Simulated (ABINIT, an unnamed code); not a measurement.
## TlCl (Fm-3m): G0W0 on several meshes in ABINIT

Aim: the GW shift of TlCl (Fm-3m) against the k mesh.

Calculated with ABINIT 10.8.3; LDA and many-body steps on it, plane waves.

Most raw output is cut from this account.

## (1) Set-up

Symmetry: Fm-3m, No. 225, cubic system. Conventional cell: a = 6.439 Å, b = 6.439 Å, c = 6.439 Å, α = 90.00°, β = 90.00°, γ = 90.00°. Tl has 6 Cl at 3.22 Å nearest. Cl has 6 Tl at 3.22 Å nearest. Farther neighbours and most contacts between anions are not listed.

The cell and positions are those that the Materials Project relaxed with its own functionals (PBE, PBE+U or r2SCAN), kept fixed. This is not the form that TlCl usually takes at ambient conditions. Spin-orbit coupling is left out unless a step names it.

## (2) Empty states on the mesh, 4×4×4 mesh, 217 bands

This step: ABINIT 10.8.3; DFT, LDA, plane waves, norm-conserving pseudopotentials.

The sums over transitions need many empty states on a uniform mesh; this step solves for them.

Contents of run.abi:

```
acell 3*1.0 Angstrom
rprim 
  0.000000000000 3.219550764400 3.219550764400
  3.219550764400 0.000000000000 3.219550764400
  3.219550764400 3.219550764400 0.000000000000
ntypat 2
znucl 81 17
natom 2
typat 1 2
xred 
  0.000000000000 0.000000000000 0.000000000000
  0.500000000000 0.500000000000 0.500000000000
pp_dirpath "pseudos"
pseudos "Tl.upf, Cl.upf"
ecut 27
ngkpt 4 4 4
nshiftk 1
shiftk 0 0 0
kptopt 1
chksymbreak 0
irdden 1
istwfk *1
nband 217
prtvol 0
optdriver 6
gwr_task "HDIAGO"
paral_kgb 0
occopt 1
indata_prefix "in"
outdata_prefix "out"
tmpdata_prefix "tmp"
```

Run with:

```bash
$ OMP_NUM_THREADS=1 mpirun -n 4 abinit run.abi > log
```

It took 84 s on 4 MPI ranks of Arm Neoverse N1, shared host; peak memory 2.2 GiB; 5.6 min of CPU time.

This step gave:

```
gap                                                           : 2.175 eV
k of the valence top                                          : 0.5, 0, 0
k of the conduction bottom                                    : 0.5, 0, 0
least direct gap                                              : 2.175 eV
k points computed                                             : 8
lowest point of the top converged band, above the valence top : 112.7989 eV
```

On this mesh the gap is 2.175 eV.

The density comes from a self-consistent run that is not shown.

## (3) Screening, 4×4×4 mesh, 91 bands, screening to 141.5 eV

The RPA dielectric matrix is built and inverted for each q.

This step: RPA screening on LDA, plane waves, norm-conserving pseudopotentials.

Changes to run.abi since step 2:

```diff
@@ -20,10 +20,11 @@
 chksymbreak 0
-irdden 1
 istwfk *1
-nband 217
-prtvol 0
-optdriver 6
-gwr_task "HDIAGO"
-paral_kgb 0
 occopt 1
+irdwfk 1
+optdriver 3
+nband 91
+ecuteps 5.2
+inclvkb 2
+awtr 1
+symchi 1
 indata_prefix "in"
```

Wall time 57 s (4 MPI ranks); peak memory 0.8 GiB; 3.8 min of CPU time.

This step gave:

| Property | Result |
| --- | --- |
| ε∞ with local fields, on this mesh, along the program's q direction | 4.516 |
| the same without local fields | 5.542 |
| plasma frequency | 20.33 eV |
| plane waves in the screening matrix | 259 |

Local fields lower ε∞ by 19 %.

## (4) 4×4×4

The self-energy is evaluated for the states that the input lists, and the levels follow from it, in one-shot runs by the linearised quasiparticle equation.

This step: G0W0 on LDA, plane waves, norm-conserving pseudopotentials.

Changes to run.abi since step 3:

```diff
@@ -23,8 +23,17 @@
 irdwfk 1
-optdriver 3
+optdriver 4
 nband 91
+gwcalctyp 0
+ecutsigx 27
+symsigma 1
+nkptgw 2
+kptgw 
+  0.5000000000 0.0000000000 0.0000000000
+  0.0000000000 0.0000000000 0.0000000000
+bdgw 
+  8 13
+  8 13
 ecuteps 5.2
-inclvkb 2
-awtr 1
-symchi 1
+irdscr 1
+ppmodel 1
 indata_prefix "in"
```

It took 23 s on 4 MPI ranks; peak memory 0.85 GiB.

This step gave:

| Property | Result |
| --- | --- |
| G0W0 gap on the points computed | 3.798 eV |
| starting gap on the mesh | 2.175 eV |
| k of the valence top | 0.5, 0, 0 |
| k of the conduction bottom | 0.5, 0, 0 |
| Z at the valence top | 0.789 |
| Z at the conduction bottom | 0.831 |
| least direct G0W0 gap on the computed points | 3.798 eV |

The gap on the mesh goes from 2.18 eV to 3.80 eV, a correction of +1.62 eV.

## (5) Empty states on the mesh, 6×6×6 mesh, 99 bands

This step: DFT, LDA, plane waves, norm-conserving pseudopotentials.

Changes to run.abi since step 4:

```diff
@@ -15,3 +15,3 @@
 ecut 27
-ngkpt 4 4 4
+ngkpt 6 6 6
 nshiftk 1
@@ -20,20 +20,10 @@
 chksymbreak 0
+irdden 1
 istwfk *1
+nband 99
+prtvol 0
+optdriver 6
+gwr_task "HDIAGO"
+paral_kgb 0
 occopt 1
-irdwfk 1
-optdriver 4
-nband 91
-gwcalctyp 0
-ecutsigx 27
-symsigma 1
-nkptgw 2
-kptgw 
-  0.5000000000 0.0000000000 0.0000000000
-  0.0000000000 0.0000000000 0.0000000000
-bdgw 
-  8 13
-  8 13
-ecuteps 5.2
-irdscr 1
-ppmodel 1
 indata_prefix "in"
```

The job ended after 2.7 min (4 MPI ranks; peak memory 2.2 GiB).

This step gave:

| Property | Result |
| --- | --- |
| gap | 2.175 eV |
| k of the valence top | 0.5, 0, 0 |
| k of the conduction bottom | 0.5, 0, 0 |
| least direct gap | 2.175 eV |
| k points computed | 16 |
| lowest point of the top converged band, above the valence top | 60.2524 eV |

On this mesh the gap is 2.175 eV.

## (6) Screening, 6×6×6 mesh, 91 bands, screening to 141.5 eV

This step: RPA screening on LDA, plane waves, norm-conserving pseudopotentials.

Changes to run.abi since step 5:

```diff
@@ -20,10 +20,11 @@
 chksymbreak 0
-irdden 1
 istwfk *1
-nband 99
-prtvol 0
-optdriver 6
-gwr_task "HDIAGO"
-paral_kgb 0
 occopt 1
+irdwfk 1
+optdriver 3
+nband 91
+ecuteps 5.2
+inclvkb 2
+awtr 1
+symchi 1
 indata_prefix "in"
```

The job ended after 6.6 min (4 MPI ranks; peak memory 1.3 GiB).

Numbers from this step:

* ε∞ with local fields, on this mesh, along the program's q direction: 4.259
* the same without local fields: 5.264
* plasma frequency: 20.33 eV
* plane waves in the screening matrix: 259

## (7) 6×6×6

This step: G0W0 on LDA, plane waves, norm-conserving pseudopotentials.

Changes to run.abi since step 6:

```diff
@@ -23,8 +23,17 @@
 irdwfk 1
-optdriver 3
+optdriver 4
 nband 91
+gwcalctyp 0
+ecutsigx 27
+symsigma 1
+nkptgw 2
+kptgw 
+  0.5000000000 0.0000000000 0.0000000000
+  0.0000000000 0.0000000000 0.0000000000
+bdgw 
+  8 13
+  8 13
 ecuteps 5.2
-inclvkb 2
-awtr 1
-symchi 1
+irdscr 1
+ppmodel 1
 indata_prefix "in"
```

Wall time 46 s (4 MPI ranks); peak memory 1.4 GiB; 3.1 min of CPU time.

This step gave:

```yaml
g0w0_gap_on_the_points_computed: 3.818 eV
starting_gap_on_the_mesh: 2.175 eV
k_of_the_valence_top: 0.5, 0, 0
k_of_the_conduction_bottom: 0.5, 0, 0
z_at_the_valence_top: 0.79
z_at_the_conduction_bottom: 0.832
least_direct_g0w0_gap_on_the_computed_points: 3.818 eV
```

Against G0W0 in ABINIT (4×4×4 mesh, 91 bands, screening to 141.5 eV, Godby-Needs plasmon pole), the gap moves by +0.020 eV.

## (8) Side by side

Times are wall times on 4 MPI ranks of Arm Neoverse N1, shared host, good to a factor of about two. A run's time includes the screening step that it read.

| run | mesh | bands | screening cutoff (eV) | DFT gap (eV) | gap on the mesh (eV) | direct (eV) | ε∞ used | time |
| --- | --- | --- | --- | --- | --- | --- | --- | --- |
| 4×4×4 | 4×4×4 | 91 | 141.5 | 2.175 | 3.798 | 3.798 | 4.52 | 80 s |
| 6×6×6 | 6×6×6 | 91 | 141.5 | 2.175 | 3.818 | 3.818 | 4.26 | 7.4 min |

## (9) Summary of results

| Quantity | Value |
| --- | --- |
| 4×4×4 | 3.798 eV |
| 6×6×6 | 3.818 eV |
| known limits | not at the basis limit; exchange with frozen shells missing; no spin-orbit coupling |

**Reading.** 6×6×6: +0.020 eV against 4×4×4. Bands and cutoff are finite, so the gap is not at the basis limit. The miss can reach some tenths of an eV and take either sign; the mesh is an error of its own. In the G0W0 runs levels were corrected at 2 k points alone, so a gap called «on the mesh» is the least over those, and an edge elsewhere would be missed. Where an edge is built on 6p states of lead, bismuth or thallium, scalar-relativistic gaps usually stand too wide, by a few tenths to over one eV. The norm-conserving file of at least one element keeps a d shell over frozen s and p shells of the same row. Exchange with those shells is missing from the self-energy, an error of 0.3 to 0.9 eV in cases checked, whose sign depends on which edge lies on those atoms. The many-body steps are scalar-relativistic: spin-orbit coupling is not in them.

[Paths, hosts, dates, memory and timing lines, banners, echoed tables and standing remarks are left out of the program output.]

[Logs are printed without paths, hosts, clocks, repeated set-up lines and the standing remarks that a program may print on its own settings, such as how far it seeks lower states.]

[Runs of the session that timed out or met a known fault of the program may be left out.]

[Hosts, paths, dates, database ids (printed as entryN), source tags and the programs' standing remarks are cut or masked in the printed files.]

[G0W0 gaps are taken among the corrected bands and points alone; a level outside them can change the order at an edge.]

[Where the unnamed code stands beside ABINIT at settings called matched, ABINIT's density can come from a denser mesh and the files from another edition; pairs whose starting gaps differed by over 0.03 eV were left out, so agreement reads better than it is.]
